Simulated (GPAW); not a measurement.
MgS (F-43m), treated twice.

The structure is cubic, space group F-43m (No. 216). The conventional cell has a = 5.666 Å, b = 5.666 Å, c = 5.666 Å, α = 90.00°, β = 90.00°, γ = 90.00°. Mg has 4 S at 2.45 Å nearest. S has 4 Mg at 2.45 Å nearest. Farther neighbours and most contacts between anions are not listed.

```xyz
2
Lattice="0.0000 2.8331 2.8331 2.8331 0.0000 2.8331 2.8331 2.8331 0.0000" Properties=species:S:1:pos:R:3 pbc="T T T"
Mg    0.0000    0.0000    0.0000
S     4.2497    4.2497    4.2497
```

The cell and positions are those that the Materials Project relaxed with its own functionals (PBE, PBE+U or r2SCAN), kept fixed. This is not the form that MgS usually takes at ambient conditions.

The first (GPAW, G0W0 on LDA, PAW, 4×4×4 mesh, 189 bands, screening to 150 eV, Godby-Needs plasmon pole) moved the gap on the mesh from 3.18 eV to 4.92 eV.

Q: What gap does the second give (GPAW, G0W0 on LDA, PAW, 4×4×4 mesh, 189 bands, screening to 150 eV, full frequency, Hilbert transform)?

4.94 eV, that is +0.02 eV from the first. These two treatments agree here; that need not hold for other pole counts or grids.

These stock PAW sets were not made for GW.

In the G0W0 run levels were corrected at 1 k point alone, so a gap called «on the mesh» is the least over those, and an edge elsewhere would be missed.

Measured cost of this study's runs, whether or not they are used above (GPAW, LDA, MgS, 2 atoms, cutoff 450 eV), all on 4 MPI ranks of Arm Neoverse V2, shared host:

| run | k-mesh | bands | screening cutoff | frequencies | wall time |
| --- | --- | --- | --- | --- | --- |
| SCF | 8×8×8 | – | – | – | 3.4 s |
| states at fixed density | 4×4×4 | 418 | – | – | 4.8 s |
| G0W0 | 4×4×4 | 189 | 150 eV | plasmon pole | 23 s |
| G0W0 | 4×4×4 | 189 | 150 eV | full frequency | 73 s |

Each time is that of one step. Some steps read the files of earlier runs, which need not all be listed here.

[Paths, hosts, dates, memory and timing lines, banners, echoed tables and standing remarks are left out of the program output.]

[Logs are printed without paths, hosts, clocks, repeated set-up lines and the standing remarks that a program may print on its own settings, such as how far it seeks lower states.]

[Runs of the session that timed out or met a known fault of the program may be left out.]

[Hosts, paths, dates, database ids (printed as entryN), source tags and the programs' standing remarks are cut or masked in the printed files.]
